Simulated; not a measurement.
# Tc of Te2Pt (P-3m1) from its phonons, part 3 of 3

Each step names its level of theory.

So far, coupling constant λ: step 2 (resistivity: the database cell, unrelaxed, PBE) 0.311; step 3 (coupling and resistivity: PseudoDojo files, PBE PseudoDojo norm-conserving) 0.347. Also log mean phonon energy ħω_log (meV): step 2 11.6; step 3 11.0.

### Step 4. Resistivity: finite displacements

Finite displacements in a supercell are the other road to force constants and couplings; here with the base functional.

This step: DFT PBE, scalar-relativistic, plane waves, PAW.

Contents of input.yaml:

```yaml
crystal:
  lattice:
    - [4.0917174066, 0.0, 0.0]
    - [-2.0458587033, 3.5435312193, 0.0]
    - [0.0, 0.0, 5.353422181]
  atoms:
    - { symbol: Te, position: [0.3333333333, 0.6666666667, 0.2542407865] }
    - { symbol: Te, position: [0.6666666667, 0.3333333333, 0.7457592135] }
    - { symbol: Pt, position: [0.0, 0.0, 0.0] }
kpoints:
  mp_grid: { grid: [6, 6, 4] }
hamiltonian:
  xc: pbe
scf:
  occupations: { method: methfessel_paxton, width: 0.2 }
output:
  eigenvalues: true
phonons:
  method: fd
  supercell: [3, 3, 2]
  temperatures: { t_max: 1000, t_step: 50 }
  qpath:
    path:
      - [[0.0, 0.0, 0.0], [0.5, 0.0, 0.0], [0.33333333, 0.33333333, 0.0], [0.0, 0.0, 0.0], [0.0, 0.0, 0.5], [0.5, 0.0, 0.5], [0.33333333, 0.33333333, 0.5], [0.0, 0.0, 0.5]]
      - [[0.5, 0.0, 0.5], [0.5, 0.0, 0.0]]
      - [[0.33333333, 0.33333333, 0.5], [0.33333333, 0.33333333, 0.0]]
    npoints: 10
  electrical_resistivity:
    mesh: [12, 12, 8]
    temperatures: [20.0, 50.0, 80.0, 100.0, 150.0, 200.0, 273.0, 300.0, 400.0, 500.0, 600.0, 800.0]
  superconductivity: { mesh: [12, 12, 8], eliashberg_equations: false }
```

On the command line:

```
dft run input.yaml --threads 8 --pin off --max-ram 16384MiB --backend cpu --events-out ev --progress --plain --runs-dir out
```

Numbers of over 12 decimals in the logs are rounded to 6 here.

What it wrote:

```text
[...]
Crystal: 54 atoms, lattice volume = 1397.159 Å³
Basis set: ecut = 420 eV, 27281 PW (Γ), exchange–correlation on 180×180×144 points (8 copies of the dense FFT grid, shifted against one another)
Bands: 540, of which v1, the nominal top of the filled ones, is band 450 counted from 1 (449 counted from 0)
Symmetry: 216 space group operations
k-points: 4 of 8
[...]
SCF iter   1: F=—  HF=-476713.791296 eV  |F-HF|=—  |Δ(HF+E_count)|=         —  Δρ=5.54e-8  dr2=3.27e-11  ethr=1.00e-12  ⟨swp⟩=3.0  Hψ=5427  notcnv=0
[...]
SCF iter   2: F=-476713.791296 eV  HF=-476713.791296 eV  |F-HF|=1.16e-10  |Δ(HF+E_count)|=  1.16e-10  S|Δr|=    0.00e0  Δρ=1.94e-8  dr2=4.12e-12  ethr=1.00e-12  ⟨swp⟩=3.8  Hψ=5748  notcnv=0
SCF 1 converged in 2 iterations: F = -476713.791296 eV  dr2 = 4.12e-12
[...]
Crystal: 3 atoms, lattice volume = 77.620 Å³
Basis set: ecut = 420 eV, 1553 PW (Γ), exchange–correlation on 60×60×72 points (8 copies of the dense FFT grid, shifted against one another)
Bands: 30, of which v1, the nominal top of the filled ones, is band 25 counted from 1 (24 counted from 0)
Symmetry: 12 space group operations
k-points: 24 of 144
[...]
SCF iter   2: F=-26484.099516 eV  HF=-26484.099516 eV  |F-HF|=6.55e-10  |Δ(HF+E_count)|=   2.18e-5  S|Δr|=    0.00e0  Δρ=8.55e-7  dr2=7.81e-10  ethr=1.00e-12  ⟨swp⟩=8.3  Hψ=3402  notcnv=0
SCF 2 converged in 2 iterations: F = -26484.099516 eV  dr2 = 7.81e-10
[...]
Symmetry: 2 space group operations
k-points: 6 of 8
[...]
SCF iter   8: F=-476713.791261 eV  HF=-476713.791261 eV  |F-HF|=1.75e-10  |Δ(HF+E_count)|=  5.82e-11  S|Δr|=    0.00e0  Δρ=1.11e-8  dr2=2.07e-12  ethr=1.00e-12  ⟨swp⟩=5.5  Hψ=12353  notcnv=0
SCF 3 converged in 8 iterations: F = -476713.791261 eV  dr2 = 2.07e-12
[...]
SCF iter   8: F=-476713.791276 eV  HF=-476713.791276 eV  |F-HF|=1.16e-10  |Δ(HF+E_count)|=  1.16e-10  S|Δr|=    0.00e0  Δρ=6.71e-9  dr2=6.65e-13  ethr=1.00e-12  ⟨swp⟩=5.0  Hψ=12078  notcnv=0
SCF 4 converged in 8 iterations: F = -476713.791276 eV  dr2 = 6.65e-13
[...]
SCF iter   6: F=-476713.791273 eV  HF=-476713.791273 eV  |F-HF|=5.82e-11  |Δ(HF+E_count)|=  5.82e-11  S|Δr|=    0.00e0  Δρ=7.02e-9  dr2=1.02e-12  ethr=1.00e-12  ⟨swp⟩=6.0  Hψ=12128  notcnv=0
SCF 5 converged in 6 iterations: F = -476713.791273 eV  dr2 = 1.02e-12
[...]
SCF iter   1: F=—  HF=-26484.099526 eV  |F-HF|=—  |Δ(HF+E_count)|=         —  Δρ=2.77e-3  dr2=5.34e-3  ethr=1.77e-3  ⟨swp⟩=6.0  Hψ=2996  notcnv=0
[...]
SCF iter   8: F=-26484.099516 eV  HF=-26484.099516 eV  |F-HF|=1.46e-11  |Δ(HF+E_count)|=   1.34e-9  S|Δr|=    0.00e0  Δρ=2.28e-7  dr2=4.61e-11  ethr=1.00e-12  ⟨swp⟩=1.7  Hψ=2159  notcnv=0
SCF 6 converged in 8 iterations: F = -26484.099516 eV  dr2 = 4.61e-11
[...]
SCF converged after 2 iterations
[...]
Free energy (F): -476713.791296 eV
[...]
Internal energy: -476713.856752 eV  (E = F + TS)
E sigma→0 (E₀):  -476713.807660 eV
Entropy (-TS):   0.065457 eV (1.212 meV/atom)
Fermi energy:    12.741202 eV
Step filling:    the computed levels leave a gap of 0.0000 eV = 0.0 smearing widths at the electron count; against every level under it full and every level over it empty, smearing changes F+E_penalty+E_count by +9.617 meV and its σ→0 estimate by -6.747 meV
[...]
--- Forces (eV/Å), atoms counted from 1 ---
  atom   1  Te     0.00000000    -0.00000000     0.00108482
  atom   2  Te     0.00000000     0.00000000    -0.00108482
  atom   3  Pt     0.00000000    -0.00000000     0.00000000
  atom   4  Te     0.00000000    -0.00000000     0.00108482
  atom   5  Te     0.00000000     0.00000000    -0.00108482
  atom   6  Pt    -0.00000000     0.00000000     0.00000000
  atom   7  Te     0.00000000    -0.00000000     0.00108482
  atom   8  Te     0.00000000     0.00000000    -0.00108482
  atom   9  Pt     0.00000000    -0.00000000     0.00000000
  atom  10  Te    -0.00000000    -0.00000000     0.00108482
  atom  11  Te     0.00000000     0.00000000    -0.00108482
  atom  12  Pt     0.00000000     0.00000000    -0.00000000
  atom  13  Te     0.00000000    -0.00000000     0.00108482
  atom  14  Te    -0.00000000     0.00000000    -0.00108482
  atom  15  Pt    -0.00000000     0.00000000     0.00000000
  atom  16  Te    -0.00000000    -0.00000000     0.00108482
  atom  17  Te    -0.00000000     0.00000000    -0.00108482
  atom  18  Pt    -0.00000000     0.00000000     0.00000000
  atom  19  Te    -0.00000000    -0.00000000     0.00108482
  atom  20  Te    -0.00000000     0.00000000    -0.00108482
  atom  21  Pt     0.00000000    -0.00000000    -0.00000000
  atom  22  Te    -0.00000000    -0.00000000     0.00108482
  atom  23  Te    -0.00000000     0.00000000    -0.00108482
  atom  24  Pt     0.00000000     0.00000000    -0.00000000
  atom  25  Te    -0.00000000    -0.00000000     0.00108482
  atom  26  Te    -0.00000000     0.00000000    -0.00108482
  atom  27  Pt    -0.00000000    -0.00000000     0.00000000
  atom  28  Te    -0.00000000    -0.00000000     0.00108482
  atom  29  Te    -0.00000000     0.00000000    -0.00108482
  atom  30  Pt     0.00000000     0.00000000     0.00000000
  atom  31  Te     0.00000000    -0.00000000     0.00108482
  atom  32  Te    -0.00000000     0.00000000    -0.00108482
  atom  33  Pt     0.00000000    -0.00000000    -0.00000000
  atom  34  Te     0.00000000    -0.00000000     0.00108482
  atom  35  Te    -0.00000000     0.00000000    -0.00108482
  atom  36  Pt     0.00000000    -0.00000000     0.00000000
  atom  37  Te    -0.00000000    -0.00000000     0.00108482
  atom  38  Te    -0.00000000     0.00000000    -0.00108482
  atom  39  Pt     0.00000000     0.00000000    -0.00000000
  atom  40  Te    -0.00000000    -0.00000000     0.00108482
  atom  41  Te     0.00000000     0.00000000    -0.00108482
  atom  42  Pt     0.00000000     0.00000000    -0.00000000
  atom  43  Te     0.00000000    -0.00000000     0.00108482
  atom  44  Te     0.00000000     0.00000000    -0.00108482
  atom  45  Pt    -0.00000000     0.00000000     0.00000000
  atom  46  Te    -0.00000000    -0.00000000     0.00108482
  atom  47  Te     0.00000000     0.00000000    -0.00108482
  atom  48  Pt     0.00000000     0.00000000     0.00000000
  atom  49  Te    -0.00000000    -0.00000000     0.00108482
  atom  50  Te    -0.00000000     0.00000000    -0.00108482
  atom  51  Pt    -0.00000000     0.00000000    -0.00000000
  atom  52  Te    -0.00000000    -0.00000000     0.00108482
  atom  53  Te     0.00000000     0.00000000    -0.00108482
  atom  54  Pt    -0.00000000     0.00000000    -0.00000000
  max |Σ_I F_I| component: 2.60e-18 eV/Å
--- Band table (eV) ---
  k-point 0: bands = [... 446 lower, 12.0322, 12.2311, 12.2311, 12.5211, 12.5211, 12.5211, 12.5211, 13.3274, ... 86 higher]
  k-point 1: bands = [... 446 lower, 12.2298, 12.2298, 12.6963, 12.6963, 12.7017, 12.7017, 12.7017, 12.7017, ... 86 higher]
  k-point 2: bands = [... 446 lower, 12.5038, 12.5038, 12.6163, 12.6163, 12.8864, 12.8864, 12.8864, 12.8864, ... 86 higher]
  k-point 3: bands = [... 446 lower, 12.0395, 12.0395, 12.9528, 12.9528, 12.9528, 12.9528, 13.1357, 13.1357, ... 86 higher]
--- Phonons: 3 displaced members + reference (amplitude 0.0025 Å, Σ member SCF iterations 22) ---
  symmetry images taken by strict's conditions (phonons.symmetry_images: auto; settled by the scattering of the electrons by the phonons, which is asked for)
  ASR residual: 4.799e-4 → 0.000e0 eV/Å²; symmetrization residual: 1.372e-5 eV/Å²
  largest component of a force at the reference: 1.1e-3 eV/Å
  ASR residual per site (eV/Å²): 3.73e-5 3.73e-5 4.80e-4
  Γ frequencies (cm⁻¹): 0.00 0.00 0.00 97.27 97.27 149.90 159.25 161.94 161.94
[...]
--- Electrical resistivity: potentials and phonons of a 3×3×2 supercell ---
[...]
at the Fermi level of each mesh (of a tensor a third of its trace):
[...]
12×12×8                     0.6316              4.2387    0.3473    0.3656          11.005
          6×6×4                     0.4556              4.0384    0.2585    0.2770          10.698
  resistivity on the deck's mesh, µΩ·cm:
[...]
20.00     1.5191e-1              no     1.5017e-1     1.5017e-1     1.5540e-1       2.2739e-1         1.5983e-1
     50.00      1.9355e0              no      1.9018e0      1.9018e0      2.0030e0        2.2367e0          1.9148e0
     80.00      4.6826e0              no      4.5702e0      4.5702e0      4.9075e0        4.9866e0          4.5770e0
    100.00      6.5278e0              no      6.3579e0      6.3579e0      6.8676e0        6.8191e0          6.3642e0
    150.00      1.0899e1              no      1.0594e1      1.0594e1      1.1511e1        1.1240e1          1.0604e1
    200.00      1.5030e1              no      1.4596e1      1.4596e1      1.5897e1        1.5504e1          1.4616e1
    273.00      2.0830e1              no      2.0209e1      2.0209e1      2.2073e1        2.1597e1          2.0254e1
    300.00      2.2932e1              no      2.2238e1      2.2238e1      2.4319e1        2.3830e1          2.2298e1
    400.00      3.0553e1              no      2.9570e1      2.9570e1      3.2518e1        3.2047e1          2.9718e1
    500.00      3.7958e1              no      3.6645e1      3.6645e1      4.0583e1        4.0206e1          3.6935e1
    600.00      4.5136e1              no      4.3446e1      4.3446e1      4.8518e1        4.8296e1          4.3941e1
    800.00      5.8762e1              no      5.6176e1      5.6176e1      6.3933e1        6.4188e1          5.7268e1
[...]
vibrations of 18 cells: unjudged by the run; compare a larger repeat
[...]
--- Superconductivity: potentials and phonons of a 3×3×2 supercell ---
[...]
mesh         λ    ħω_log (meV)  μ* declared at (meV)
        12×12×8    0.3473          11.005               12.960
          6×6×4    0.2585          10.698               12.907
  λ by the species' shares of the modes' patterns: Te 0.2424, Pt 0.1049
[...]
0.08      0.393         0.398             -             -             -             -              -
      0.10      0.215         0.218             -             -             -             -              -
      0.12      0.102         0.103             -             -             -             -              -
      0.13      0.065         0.066             -             -             -             -              -
      0.14      0.039         0.040             -             -             -             -              -
      0.16      0.011         0.011             -             -             -             -              -
      0.20      0.000         0.000             -             -             -             -              -
[...]
vibrations of 18 cells: unjudged by the run; compare a larger repeat
[...]
```

It took 8.3 min on 8 threads of Arm Neoverse V1, shared host; peak memory 12 GiB; 65 min of CPU time.

This step gave:

```yaml
volume_per_atom: 25.87 Å³
zero_point_energy: 0.06483 eV/cell
highest_frequency_solved_or_plainly_interpolated: 165.2 cm⁻¹
resistivity_at_300_k: 22.93 μΩ cm, mean of the axes
coupling_constant_lambda: 0.3473
density_of_states_at_the_fermi_level: 0.6316 states/eV a spin and cell
log_mean_phonon_energy_omega_log: 11 meV
transport_coupling_constant_lambda_tr: 0.3689, 0.3689, 0.3592 (xx, yy, zz)
drude_plasma_energy: 4.307, 4.307, 4.098 eV (xx, yy, zz)
resistivity_times_mean_free_path: 18.86, 18.86, 20.34 × 10⁻¹⁶ Ω m² (xx, yy, zz)
second_moment_phonon_energy_omega: 12.96 meV
```

An empty cell: under 1 mK by a formula, or no transition down to the floor of the Eliashberg search. Transition temperatures:

| μ* | McMillan Tc (K) | Allen–Dynes Tc (K) |
| --- | --- | --- |
| 0.08 | 0.393 | 0.398 |
| 0.1 | 0.215 | 0.218 |
| 0.12 | 0.102 | 0.103 |
| 0.13 | 0.065 | 0.0658 |
| 0.14 | 0.0392 | 0.0396 |
| 0.16 | 0.0111 | 0.0112 |
| 0.2 | - | - |

The Eliashberg function α²F has structure finer than the step of the table below, so its rows give means over 0.5 meV, whole bins alone (the curve runs from 0.08 to 20.4 meV). Peaks (meV: height): α²F 13.38: 0.449, 14.98: 0.241, 17.54: 0.365, 18.66: 0.373, 19.78: 0.282; α²F tr 11.93: 0.273, 13.38: 0.429, 14.98: 0.230, 17.54: 0.41, 18.66: 0.425, 19.78: 0.337.

Table of Eliashberg function α²F by phonon energy; means over each step:

| phonon energy (meV) | α²F | α²F tr |
| --- | --- | --- |
| 0.5 | 2.9e-6 | 2.9e-6 |
| 1.0 | 1.8e-4 | 1.8e-4 |
| 1.5 | 0.00109 | 0.00112 |
| 2.0 | 0.00270 | 0.00274 |
| 2.5 | 0.00461 | 0.00469 |
| 3.0 | 0.00775 | 0.00820 |
| 3.5 | 0.0124 | 0.0138 |
| 4.0 | 0.0225 | 0.0260 |
| 4.5 | 0.0337 | 0.0410 |
| 5.0 | 0.0349 | 0.0414 |
| 5.5 | 0.0379 | 0.0431 |
| 6.0 | 0.0418 | 0.0462 |
| 6.5 | 0.0469 | 0.0509 |
| 7.0 | 0.0552 | 0.0588 |
| 7.5 | 0.0678 | 0.0708 |
| 8.0 | 0.0899 | 0.0915 |
| 8.5 | 0.105 | 0.108 |
| 9.0 | 0.100 | 0.103 |
| 9.5 | 0.0746 | 0.0727 |
| 10.0 | 0.0754 | 0.0699 |
| 10.5 | 0.0829 | 0.0757 |
| 11.0 | 0.0975 | 0.0902 |
| 11.5 | 0.121 | 0.126 |
| 12.0 | 0.206 | 0.235 |
| 12.5 | 0.191 | 0.194 |
| 13.0 | 0.270 | 0.241 |
| 13.5 | 0.398 | 0.379 |
| 14.0 | 0.244 | 0.259 |
| 14.5 | 0.166 | 0.176 |
| 15.0 | 0.190 | 0.188 |
| 15.5 | 0.0433 | 0.0426 |
| 16.0 | 2.3e-4 | 2.1e-4 |
| 16.5 | 0 | 0 |
| 17.0 | 0.0496 | 0.0548 |
| 17.5 | 0.280 | 0.310 |
| 18.0 | 0.123 | 0.137 |
| 18.5 | 0.284 | 0.321 |
| 19.0 | 0.238 | 0.264 |
| 19.5 | 0.217 | 0.247 |
| 20.0 | 0.180 | 0.231 |

The Eliashberg function α²F has structure finer than the step of the table below, so its rows give means over 0.5 meV, whole bins alone (the curve runs from 0.08 to 20.4 meV). Peaks (meV: height): α²F 13.38: 0.449, 14.98: 0.241, 17.54: 0.365, 18.66: 0.373, 19.78: 0.282; Te 13.38: 0.398, 14.98: 0.221, 17.54: 0.322, 18.66: 0.195, 19.78: 0.139; Pt 9.05: 0.0513, 13.38: 0.0513, 17.38: 0.0441, 18.66: 0.178, 19.78: 0.143.

Table of Eliashberg function α²F by phonon energy; means over each step:

| phonon energy (meV) | α²F | Te | Pt |
| --- | --- | --- | --- |
| 0.5 | 2.9e-6 | 2.9e-6 | 0 |
| 1.0 | 1.8e-4 | 1.2e-4 | 6.3e-5 |
| 1.5 | 0.00109 | 6.4e-4 | 4.5e-4 |
| 2.0 | 0.00270 | 0.00154 | 0.00119 |
| 2.5 | 0.00461 | 0.00262 | 0.00196 |
| 3.0 | 0.00775 | 0.00444 | 0.00332 |
| 3.5 | 0.0124 | 0.00708 | 0.00534 |
| 4.0 | 0.0225 | 0.0128 | 0.00964 |
| 4.5 | 0.0337 | 0.0193 | 0.0144 |
| 5.0 | 0.0349 | 0.0200 | 0.0149 |
| 5.5 | 0.0379 | 0.0217 | 0.0162 |
| 6.0 | 0.0418 | 0.0239 | 0.0180 |
| 6.5 | 0.0469 | 0.0266 | 0.0203 |
| 7.0 | 0.0552 | 0.0310 | 0.0241 |
| 7.5 | 0.0678 | 0.0377 | 0.0301 |
| 8.0 | 0.0899 | 0.0492 | 0.0408 |
| 8.5 | 0.105 | 0.0563 | 0.0483 |
| 9.0 | 0.100 | 0.0531 | 0.0470 |
| 9.5 | 0.0746 | 0.0411 | 0.0335 |
| 10.0 | 0.0754 | 0.0434 | 0.0320 |
| 10.5 | 0.0829 | 0.0502 | 0.0329 |
| 11.0 | 0.0975 | 0.0632 | 0.0343 |
| 11.5 | 0.121 | 0.0902 | 0.0307 |
| 12.0 | 0.206 | 0.174 | 0.0319 |
| 12.5 | 0.191 | 0.168 | 0.0230 |
| 13.0 | 0.270 | 0.242 | 0.0277 |
| 13.5 | 0.398 | 0.351 | 0.0469 |
| 14.0 | 0.244 | 0.210 | 0.0337 |
| 14.5 | 0.166 | 0.138 | 0.0283 |
| 15.0 | 0.190 | 0.172 | 0.0180 |
| 15.5 | 0.0433 | 0.0397 | 0.00353 |
| 16.0 | 2.3e-4 | 2.1e-4 | 2.3e-5 |
| 16.5 | 0 | 0 | 0 |
| 17.0 | 0.0496 | 0.0412 | 0.00833 |
| 17.5 | 0.280 | 0.244 | 0.0357 |
| 18.0 | 0.123 | 0.0857 | 0.0378 |
| 18.5 | 0.284 | 0.152 | 0.132 |
| 19.0 | 0.238 | 0.130 | 0.108 |
| 19.5 | 0.217 | 0.111 | 0.106 |
| 20.0 | 0.180 | 0.0886 | 0.0916 |

### Step 5. What came out

```yaml
meshes: supercell 3×3×2, k 6×6×4, scattering 12×12×8
coupling_constant_lambda: 0.347
log_mean_phonon_energy_omega_log: 11 meV
allen_dynes_tc_at_mu_star_0p1: 0.218 K
allen_dynes_tc_at_mu_star_0p13: 0.0658 K
```

In the last run (PBE, finite displacements, supercell 3×3×2, k 6×6×4, scattering 12×12×8), with λ = 0.35 and ħω_log = 11 meV, Tc at μ* = 0.13 is 0.065 K by McMillan's formula and 0.066 K by Allen and Dynes's. Raising μ* from 0.10 to 0.16 lowers the Allen–Dynes value from 0.22 to 0.011 K. By the run's own test λ is not converged in the fine mesh: it moves by 26 % between the two finest. The run's transport test calls it not converged in the mesh; ρ(300 K) moves by 45 % in the component that moves most. These meshes are coarse. Over the runs, λ takes the values 0.311, 0.347 and 0.347, in the order shown. No spin–orbit coupling, which matters for Pt. μ* is a typed number, phonons are harmonic, and spin fluctuations are left out; at μ* = 0.13 McMillan's formula turns 1 % in λ into about 11 % in Tc.

[Logs are printed without paths, hosts, clocks, repeated set-up lines and the standing remarks that a program may print on its own settings, such as how far it seeks lower states.]

[Hosts, paths, dates, database ids (printed as entryN), source tags and the programs' standing remarks are cut or masked in the printed files.]
